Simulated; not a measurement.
# λ, α²F and ρ(T) of TiSe2 (P-3m1), part 2 of 5

The plan: relax TiSe2 (P-3m1), check its phonons, and, if the lattice is stable, compute its Eliashberg function and ρ(T).

DFT PBE, scalar-relativistic, plane waves, PAW.

So far. Step 2 (Relaxation): The largest force is now 3.7e-4 eV/Å and the largest stress component 0.0031 GPa.

### 3. Relaxation

The cell moved far, so the relaxation is started again from the new cell to confirm it.

Contents of input.yaml:

```yaml
crystal:
  lattice:
    - [3.5427031956, 0.0, 0.0]
    - [-1.7713515978, 3.0680709654, 0.0]
    - [0.0, 0.0, 6.7261968169]
  atoms:
    - { symbol: Ti, position: [0.0, 0.0, 0.0] }
    - { symbol: Se, position: [0.3333333333, 0.6666666667, 0.2299060096] }
    - { symbol: Se, position: [0.6666666667, 0.3333333333, 0.7700939904] }
kpoints:
  mp_grid: { grid: [9, 9, 6] }
hamiltonian:
  xc: pbe
scf:
  occupations: { method: gaussian, width: 0.1 }
output:
  forces: true
  stress: true
  eigenvalues: true
  write_density: true
  write_potential: true
  elf: true
  volumetric_format: npy
relax:
  adjacent_minimum: "off"
  f_tol: 0.005
  max_steps: 80
  cell: { stress_tol: 0.05 }
```

Started as:

```sh
$ dft run input.yaml --threads 4 --pin off --max-ram 10240MiB --backend cpu --events-out ev --progress --plain --runs-dir out
```

Numbers of over 12 decimals in the logs are rounded to 6 here.

The program printed:

```text
[the first part of the log is left out]
  E_vxc        = -319.061830  (∫ρ·V_xc dr)
  E_paw        = -4868.833611  (= ΣΔE_a)
  E_vpaw       = 269.305129  (= ΣTr[D̂ρ^β])
  E_aug_tail   = -0.001091  (compensation charges beyond the density's cutoff)
  E_ewald      = -4138.050194
  E_smearing   = -0.003474  (= −TS)
  E_closure    = -0.000000  (closes the sum)
  Σ components = -13441.206340   (vs F -13441.206340, Δ=0.00e0)
--- Forces (eV/Å), atoms counted from 1 ---
  atom   1  Ti    -0.00000000    -0.00000000     0.00000000
  atom   2  Se     0.00000000    -0.00000000     0.00037502
  atom   3  Se     0.00000000     0.00000000    -0.00037502
  max |Σ_I F_I| component: 2.10e-30 eV/Å
--- Stress (GPa, compression-positive) ---
       -0.003060      -0.000000       0.000000
       -0.000000      -0.003060       0.000000
       -0.000000       0.000000       0.001021
  P = ⅓ Tr σ = -0.0017 GPa (-0.017 kbar)
--- Band table (eV; the first three rows and the last of 62) ---
[...]
--- Relaxed structure (1 steps of the walk, 1 accepted, 1 SCFs on fresh bases) ---
[...]
cell:  # Å, volume = 73.1088 Å³
    - [3.542703, 0.0, 0.0]
    - [-1.771352, 3.068071, 0.0]
    - [0.0, 0.0, 6.7261968169]
  atoms:
    - { symbol: Ti, position: [0.0, 0.0, 0.0] }
    - { symbol: Se, position: [0.333333, 0.666667, 0.229906] }
    - { symbol: Se, position: [0.666667, 0.333333, 0.7700939904] }
```

The job ended after 3.2 s (4 threads of Arm Neoverse V2, shared host; peak memory 0.45 GiB).

Little changed from the start: no atom moved by 0.005 Å and no cell edge by 0.1 %.

This step gave:

```yaml
pressure: -0.001700 GPa
```

ELF in the ac plane at fractional y = 0.000, with atoms of Ti within 0.2 Å of it. It is the smooth field of the valence electrons, not physical close to the nuclei.

Values, 24 rows by 14 columns, each cell a mean:
```
0.23 0.46 0.62 0.35 0.11 0.17 0.28 0.33 0.26 0.14 0.13 0.44 0.61 0.41
0.55 0.59 0.51 0.24 0.18 0.33 0.47 0.51 0.45 0.30 0.16 0.30 0.54 0.59
0.30 0.28 0.20 0.19 0.38 0.57 0.65 0.66 0.64 0.55 0.32 0.18 0.22 0.29
0.06 0.07 0.14 0.34 0.58 0.69 0.71 0.71 0.71 0.68 0.53 0.28 0.12 0.07
0.07 0.11 0.24 0.48 0.66 0.72 0.73 0.73 0.73 0.71 0.63 0.42 0.21 0.09
0.10 0.14 0.27 0.49 0.65 0.71 0.73 0.74 0.73 0.71 0.62 0.44 0.24 0.13
0.08 0.12 0.22 0.43 0.62 0.70 0.73 0.74 0.73 0.69 0.58 0.37 0.20 0.11
0.05 0.07 0.14 0.32 0.53 0.65 0.71 0.72 0.70 0.64 0.48 0.27 0.13 0.06
0.03 0.04 0.08 0.21 0.40 0.55 0.63 0.65 0.62 0.52 0.35 0.17 0.07 0.04
0.01 0.02 0.04 0.10 0.20 0.31 0.39 0.41 0.38 0.29 0.17 0.08 0.03 0.02
0.01 0.01 0.01 0.03 0.05 0.08 0.10 0.11 0.10 0.07 0.05 0.02 0.01 0.01
0.00 0.00 0.01 0.01 0.02 0.02 0.02 0.03 0.02 0.02 0.01 0.01 0.01 0.00
0.01 0.01 0.01 0.02 0.04 0.05 0.07 0.07 0.07 0.05 0.03 0.02 0.01 0.01
0.01 0.01 0.03 0.07 0.14 0.22 0.28 0.30 0.27 0.21 0.12 0.06 0.03 0.01
0.02 0.03 0.07 0.17 0.34 0.49 0.58 0.60 0.57 0.47 0.30 0.14 0.06 0.03
0.04 0.06 0.13 0.29 0.50 0.63 0.70 0.71 0.69 0.62 0.45 0.24 0.11 0.06
0.07 0.10 0.20 0.39 0.59 0.69 0.73 0.74 0.72 0.68 0.55 0.34 0.17 0.09
0.10 0.14 0.26 0.48 0.65 0.71 0.73 0.74 0.73 0.70 0.62 0.43 0.23 0.12
0.08 0.13 0.26 0.50 0.67 0.72 0.73 0.73 0.73 0.71 0.64 0.44 0.23 0.11
0.05 0.08 0.17 0.39 0.62 0.70 0.72 0.72 0.72 0.69 0.57 0.33 0.14 0.07
0.20 0.18 0.15 0.22 0.45 0.62 0.68 0.68 0.67 0.60 0.39 0.19 0.16 0.19
0.53 0.53 0.41 0.20 0.23 0.41 0.54 0.57 0.52 0.38 0.20 0.24 0.45 0.54
0.33 0.52 0.62 0.33 0.11 0.19 0.32 0.36 0.30 0.17 0.13 0.41 0.62 0.48
0.05 0.30 0.60 0.38 0.09 0.12 0.21 0.25 0.20 0.10 0.13 0.47 0.57 0.22
```
Columns run along a (3.5 Å), rows up along c (6.7 Å). Atoms in or near the plane, at fractional coordinates: Ti at (0.00, 0.00).

Electrostatic potential energy in the ac plane at fractional y = 0.000, with atoms of Ti within 0.2 Å of it. With pseudopotentials it is smooth inside the atoms' cores, unlike the true potential.

Ten even steps from '_' (-31 eV) to '@' (13 eV), each cell a mean:
```
____..--##%%@@@@%%%%**--____
__..::++##%%@@@@%%%%##==::__
--==++##%%%%%%%%%%%%%%##++==
####%%%%%%%%%%%%%%%%%%%%####
%%%%%%%%%%%%######%%%%%%%%%%
@@@@@@@@%%%%######%%@@@@@@@@
@@@@@@@@@@%%%%##%%%%@@@@@@@@
@@@@@@@@@@@@%%%%%%@@@@@@@@@@
@@@@@@@@@@@@@@@@@@@@@@@@@@@@
@@@@@@@@@@@@@@@@@@@@@@@@@@@@
@@@@@@@@@@@@@@@@@@@@@@@@@@@@
@@@@@@@@@@@@@@@@@@@@@@@@@@@@
@@@@@@@@@@@@@@@@@@@@@@@@@@@@
@@@@@@@@@@@@@@@@@@@@@@@@@@@@
@@@@@@@@@@@@@@@@@@@@@@@@@@@@
@@@@@@@@@@@@@@@@@@@@@@@@@@@@
@@@@@@@@@@%%%%%%%%%%@@@@@@@@
@@@@@@@@%%%%######%%@@@@@@@@
@@@@@@@@%%%%######%%%%@@@@@@
####%%%%%%%%%%##%%%%%%%%%%##
==++**##%%%%%%%%%%%%%%##**++
....--**%%%%%%@@%%%%##++--..
____..==##%%@@@@%%%%**--____
______--**%%@@@@%%%%**::____
```
Columns run along a (3.5 Å; values clipped at the 3rd and 97th percentile), rows up along c (6.7 Å). Atoms in or near the plane, at fractional coordinates: Ti at (0.00, 0.00).

Valence density in the ac plane at fractional y = 0.000, with atoms of Ti within 0.2 Å of it. It is the smooth field of the valence electrons, not physical close to the nuclei.

Ten steps, logarithmic in the rise over the least value, from '0' (0.01 × 1e0 e/Å³) to '9' (9.88 × 1e0 e/Å³), each cell a mean:
```
99752222223689
87642222222468
54332222222345
22222333332222
11122333332211
11122333332211
01112233322111
00011222221100
00001111111000
00000011100000
00000000000000
00000000000000
00000000000000
00000000000000
00001111110000
00011222211100
00112233222110
11122333332111
11122333332211
22222333332222
43322233322234
77532222222457
99742222223589
99852211123689
```
Columns run along a (3.5 Å), rows up along c (6.7 Å). Atoms in or near the plane, at fractional coordinates: Ti at (0.00, 0.00).

The largest force is now 3.8e-4 eV/Å and the largest stress component 0.0031 GPa.

### 4. Tight relaxation

Phonons are second derivatives about the minimum, so the remaining forces must be small: the thresholds are tightened.

input.yaml, the sections that differ from step 3:

```yaml
kpoints:
  mp_grid: { grid: [9, 9, 4] }
scf:
  occupations: { method: methfessel_paxton, width: 0.2 }
output:
  forces: true
  stress: true
  eigenvalues: true
relax:
  adjacent_minimum: "off"
  f_tol: 0.001
  max_steps: 60
  cell: { stress_tol: 0.01 }
# crystal, hamiltonian: as in step 3
```

The program printed:

```text
[the first part of the log is left out]
  E_vxc        = -319.060410  (∫ρ·V_xc dr)
  E_paw        = -4868.825129  (= ΣΔE_a)
  E_vpaw       = 269.319924  (= ΣTr[D̂ρ^β])
  E_aug_tail   = -0.001093  (compensation charges beyond the density's cutoff)
  E_ewald      = -4120.972891
  E_smearing   = 0.000477  (= −TS)
  E_closure    = 0.000000  (closes the sum)
  Σ components = -13441.204048   (vs F -13441.204048, Δ=0.00e0)
--- Forces (eV/Å), atoms counted from 1 ---
  atom   1  Ti     0.00000000    -0.00000000     0.00000000
[...]
0.000000      -0.000392       0.000000
       -0.000000       0.000000       0.000034
  P = ⅓ Tr σ = -0.0002 GPa (-0.002 kbar)
--- Band table (eV; the first three rows and the last of 43) ---
[...]
--- Relaxed structure (5 steps of the walk, 5 accepted, 1 SCFs on fresh bases) ---
[...]
cell:  # Å, volume = 73.3688 Å³
    - [3.543182, 0, 0.0]
    - [-1.771591, 3.068486, 0]
    - [0.0, 0, 6.748288]
  atoms:
    - { symbol: Ti, position: [0, 0, 0] }
    - { symbol: Se, position: [0.333333, 0.666667, 0.229092] }
    - { symbol: Se, position: [0.666667, 0.333333, 0.770908] }
```

Run time: 6 s. Hardware: 4 threads; peak memory 0.44 GiB; 22 s of CPU time.

The steps of the relaxation:

```tsv
step	energy less that of the first step (eV)	largest force component (eV/Å)	pressure (GPa)	volume (Å³)
1	0.0000	0.0030	0.00	73.11
2	0.0000	0.0047	0.01	73.19
3	0.0000	0.0006	0.00	73.17
4	0.0000	0.0002	0.00	73.28
5	0.0000	0.0001	0.00	73.37
6	0.0000	0.0001	0.00	73.37
```

The log counts 1 steps on a newly chosen plane-wave basis, not all of them marked here; energy and pressure can jump at such steps.

```tsv
conventional cell, symmetrised	before	after	change
a (Å)	3.543	3.543	+0.0 %
b (Å)	3.543	3.543	+0.0 %
c (Å)	6.726	6.748	+0.3 %
volume (Å³/atom)	24.37	24.46	+0.4 %
```

Final coordinates:

```
Ti Se
1.0
     3.54318    0.00000    0.00000
    -1.77159    3.06849    0.00000
     0.00000    0.00000    6.74829
Ti Se
1 2
Direct
  0.00000 0.00000 0.00000
  0.33333 0.66667 0.22909
  0.66667 0.33333 0.77091
```

This step gave:

```yaml
pressure: -2.50e-4 GPa
volume_per_atom: 24.46 Å³
```

The largest force is now 5.9e-5 eV/Å and the largest stress component 3.9e-4 GPa, small enough for phonons.

### 5. Lattice stability: q 2×2×1, k 6×6×3

Couplings are defined for a stable lattice alone, so phonons come first.

Contents of input.yaml:

```yaml
crystal:
  lattice:
    - [3.5431818905, 0.0, 0.0]
    - [-1.7715909452, 3.0684855274, 0.0]
    - [0.0, 0.0, 6.7482880072]
  atoms:
    - { symbol: Ti, position: [0.0, 0.0, 0.0] }
    - { symbol: Se, position: [0.3333333333, 0.6666666667, 0.2290920707] }
    - { symbol: Se, position: [0.6666666667, 0.3333333333, 0.7709079293] }
kpoints:
  mp_grid: { grid: [6, 6, 3] }
hamiltonian:
  xc: pbe
scf:
  occupations: { method: methfessel_paxton, width: 0.2 }
output:
  eigenvalues: true
phonons:
  method: dfpt
  qmesh: [2, 2, 1]
  temperatures: { t_max: 1000, t_step: 50 }
  qpath:
    path:
      - [[0.0, 0.0, 0.0], [0.5, 0.0, 0.0], [0.33333333, 0.33333333, 0.0], [0.0, 0.0, 0.0], [0.0, 0.0, 0.5], [0.5, 0.0, 0.5], [0.33333333, 0.33333333, 0.5], [0.0, 0.0, 0.5]]
      - [[0.5, 0.0, 0.5], [0.5, 0.0, 0.0]]
      - [[0.33333333, 0.33333333, 0.5], [0.33333333, 0.33333333, 0.0]]
    npoints: 10
```

The program printed:

```text
[...]
Crystal: 3 atoms, lattice volume = 73.369 Å³
Basis set: ecut = 420 eV, 1445 PW (Γ), exchange–correlation on 48×48×96 points (8 copies of the dense FFT grid, shifted against one another)
Bands: 27, of which v1, the nominal top of the filled ones, is band 22 counted from 1 (21 counted from 0)
Symmetry: 12 space group operations
k-points: 17 of 108
[...]
SCF iter   1: F=—  HF=-13441.193802 eV  |F-HF|=—  |Δ(HF+E_count)|=         —  Δρ=2.38e-3  dr2=7.93e-3  ethr=1.77e-3  ⟨swp⟩=5.0  Hψ=1749  notcnv=0
[...]
SCF iter   9: F=-13441.193730 eV  HF=-13441.193730 eV  |F-HF|=1.82e-12  |Δ(HF+E_count)|=  1.60e-10  S|Δr|=    0.00e0  Δρ=4.91e-8  dr2=1.12e-12  ethr=1.00e-12  ⟨swp⟩=6.4  Hψ=1920  notcnv=0
SCF 1 converged in 9 iterations: F = -13441.193730 eV  dr2 = 1.12e-12
[...]
phonons: the bands overlap, so this run is a metal and interpolates without the dipole-dipole term. If the crystal is really an insulator or semiconductor, its LO-TO splitting is missing
NSCF: frozen V_eff on 17 k-points
[...]
DFPT response loops at q = (0, 0, 0) (fractional): preconditioner auto → none (partly filled bands, converged f_vac=0.153); β = 0.50; Broyden in place of MSR1
[...]
SCF converged after 9 iterations
Stability not checked: this state was not tested for a lower state beside it, because cold or Methfessel-Paxton smearing, or corrected tetrahedra, fill the levels in a way that the test cannot read (fill_not_monotonic; see scf.lower_state_search)
Free energy (F): -13441.193730 eV
[...]
Internal energy: -13441.190086 eV  (E = F + TS)
E sigma→0 (E₀):  -13441.192819 eV
Entropy (-TS):   -0.003643 eV (-1.214 meV/atom)
Fermi energy:    7.903312 eV
Step filling:    the computed levels leave a gap of 0.0975 eV = 0.5 smearing widths at the electron count; against every level under it full and every level over it empty, smearing changes F+E_penalty+E_count by -0.710 meV and its σ→0 estimate by +0.201 meV
[...]
--- Band table (eV; the first three rows and the last of 17) ---
  k-point 0: bands = [... 18 lower, 5.7128, 7.3016, 8.3713, 8.3713, 8.3773, 8.3773, 8.5659, 11.3369, ... 1 higher]
  k-point 1: bands = [... 18 lower, 5.7210, 6.2172, 8.3399, 8.3399, 8.3695, 8.3695, 8.9011, 11.3983, ... 1 higher]
  k-point 2: bands = [... 18 lower, 5.7752, 6.3293, 7.3675, 7.4505, 8.3552, 9.1110, 9.1923, 10.6592, ... 1 higher]
  k-point 16: bands = [... 18 lower, 4.0039, 5.1987, 5.6919, 5.6919, 9.0252, 9.2946, 9.2946, 10.9032, ... 1 higher]
--- Phonons (Γ-DFPT): 4 representative perturbations + reference (Σ response iterations 13) ---
  ASR residual: 2.954e-5 → 0.000e0 eV/Å²; symmetrization residual: 4.626e-6 eV/Å²
  ASR residual per site (eV/Å²): 2.95e-5 8.72e-6 8.72e-6
  Γ frequencies (cm⁻¹): 0.00 0.00 0.00 132.29 132.29 169.65 169.65 192.63 284.62
--- Phonons (arbitrary-q DFPT): 2 irreducible q on the 2×2×1 mesh ---
  q = [0.0000, 0.0000, 0.0000] (star 1, of the zone-centre solve; hermiticity 8.45e-7, symmetrization 1.16e-10): -0.00 0.00 0.00 132.29 132.29 169.65 169.65 192.63 284.62
  q = [0.0000, -0.5000, 0.0000] (star 3, 6 solved perturbations on 34 of 108 k-point pairs; hermiticity 3.07e-6, symmetrization 1.51e-6): 11.35 91.11 112.72 135.91 136.02 158.29 183.87 193.81 297.11
  sum rule: each row above includes the acoustic sum rule's correction from the zone centre's row sums; it moved no ω² by more than (0.41 cm⁻¹)²
  mesh force constants: q→R imaginary residual 2.38e-17; ASR residual 2.954e-5 → 0.000e0 eV/Å²; symmetrization residual 6.217e-15 eV/Å²
  interpolated dispersion: 93 rows × 9 modes
  density of states and harmonic sums: on the 20×20×9 q-mesh, interpolated from the force constants of a 2×2×1 supercell (no non-analytic term)
  largest difference from the sums on the solved wave vectors: F 3.98e-2 eV, S 1.04e-4 and C_V 6.40e-5 eV/K
  zero-point energy: 0.083466 eV/cell   skipped modes (ω ≤ 0): 15, of them read as no rigid motion or as one in doubt: 12 (6.667e-3 modes/cell left out, lowest 0.00 cm⁻¹)   left out of the sums: 8.33e-4 of the cell's modes: C_V's classical limit lies that fraction below 3 k_B per atom; for a crystal, a wire or a layer, F and S can be off by more, and a phonons.interpolated_qmesh denser along its periods is the remedy for the sampling
```

Wall time 15 s (4 threads); peak memory 0.57 GiB; 54 s of CPU time.

In the SCF lines HF is the Harris–Foulkes energy and dr2 the Hartree energy of the density residual, in eV; the loop may stop once dr2 is under the threshold and the program's other checks hold. Hψ counts applications of the Hamiltonian.

This step gave:

- zero point energy: 0.08347 eV/cell
- share of imaginary modes in the plain interpolation between solved wavevectors: 0
- highest frequency, solved or plainly interpolated: 297.1 cm⁻¹
- Debye temperature (second moment): 300 K

Solved on the 2×2×1 mesh alone; all other wavevectors are interpolated, and an axis with one point has no dispersion of its own. The phonon branches at the labelled points (cm⁻¹):

```tsv
point	branch 1	branch 2	branch 3	branch 4	branch 5	branch 6	branch 7	branch 8	branch 9
Γ	0	0	0	132	132	170	170	193	285
halfway	60	82	115	124	138	151	162	227	261
M	11	91	113	136	136	158	184	194	297
halfway	86	93	126	128	148	168	180	193	276
K	96	117	117	151	155	155	195	225	225
halfway	68	99	120	127	132	155	161	244	244
Γ	0	0	0	132	132	170	170	193	285
halfway	0	0	0	132	132	170	170	193	285
A	0	0	0	132	132	170	170	193	285
halfway	60	82	115	124	138	151	162	227	261
L	11	91	113	136	136	158	184	194	297
halfway	86	93	126	128	148	168	180	193	276
H	96	117	117	151	155	155	195	225	225
halfway	68	99	120	127	132	155	161	244	244
A	0	0	0	132	132	170	170	193	285
jump to L	11	91	113	136	136	158	184	194	297
halfway	11	91	113	136	136	158	184	194	297
M	11	91	113	136	136	158	184	194	297
jump to H	96	117	117	151	155	155	195	225	225
halfway	96	117	117	151	155	155	195	225	225
K	96	117	117	151	155	155	195	225	225
```

The phonon branches as a text plot (rows in cm⁻¹):

```
    291 |      ****                      ****             ***
    279 |**   *    *         ********   *    *         ***
    266 |  ***              *        ***              *
    254 |           *  *** *                  *  *** *
    241 |            **   *                    *    *
    229 |    *           * *           *        *  * *       ****
    217 |   * *      ****   *         * *      * **   *
    204 | **   *             *      **   *             *
    192 |*      *******       ******      *******       *********
    179 |      *****   *                 *****   *        ***
    167 |******   ***  *** **************    **  *** *****
    155 |  * *****  ***  *****       * ****** ***  *****  *******
    142 | **************** ***      ******* **** *** ***
    130 |*** *******     ************* *******     **********
    118 |   **  *** ********          **  *** ********    *******
    105 |   * **    *  ****           * **    *  ****
     93 |       ********    *             ********    *   *******
     80 |  * ***   *    ** *         * ***   *    ** *
     68 |   * *           * **        * *           * **
     56 | ** * *  *        *        ** * *           *
     43 | ***               **      ***     *         **
     31 |**     *            **     *     *            **
     19 |*       *            *                         *
      6 |                      *****       *             ****
         Γ       M   K         Γ   A       L    H       A|L M|H K
```

Lowest modes at the softest wavevector of the mesh. The modes at q = (0.500, 0.000, 0.000) (shares of kinetic energy by element, %):

```tsv
mode	frequency (cm⁻¹)	Ti %	Se %
1	11.3	78	22
2	91.1	40	60
3	112.7	22	78
4	135.9	0	100
5	136.0	23	77
6	158.3	0	100
```

Displacements in mode 1 (11.3 cm⁻¹), the largest set to 1, in the home cell:
```
Ti1 -0.58  1.00  0.00
Se2  0.17 -0.29  0.00
Se3 -0.17  0.29  0.00
```

Displacements in mode 2 (91.1 cm⁻¹), the largest set to 1, in the home cell:
```
Ti1 -0.08 -0.04  1.00
Se2  0.50  0.29  0.35
Se3 -0.50 -0.29 -0.35
```

Among the solved wavevectors the lowest mode, translations apart, is 11.3 cm⁻¹, so these are real on this k mesh.

(Part 2 of 5 ends here.)

[Logs are printed without paths, hosts, clocks, repeated set-up lines and the standing remarks that a program may print on its own settings, such as how far it seeks lower states.]

[Hosts, paths, dates, database ids (printed as entryN), source tags and the programs' standing remarks are cut or masked in the printed files.]
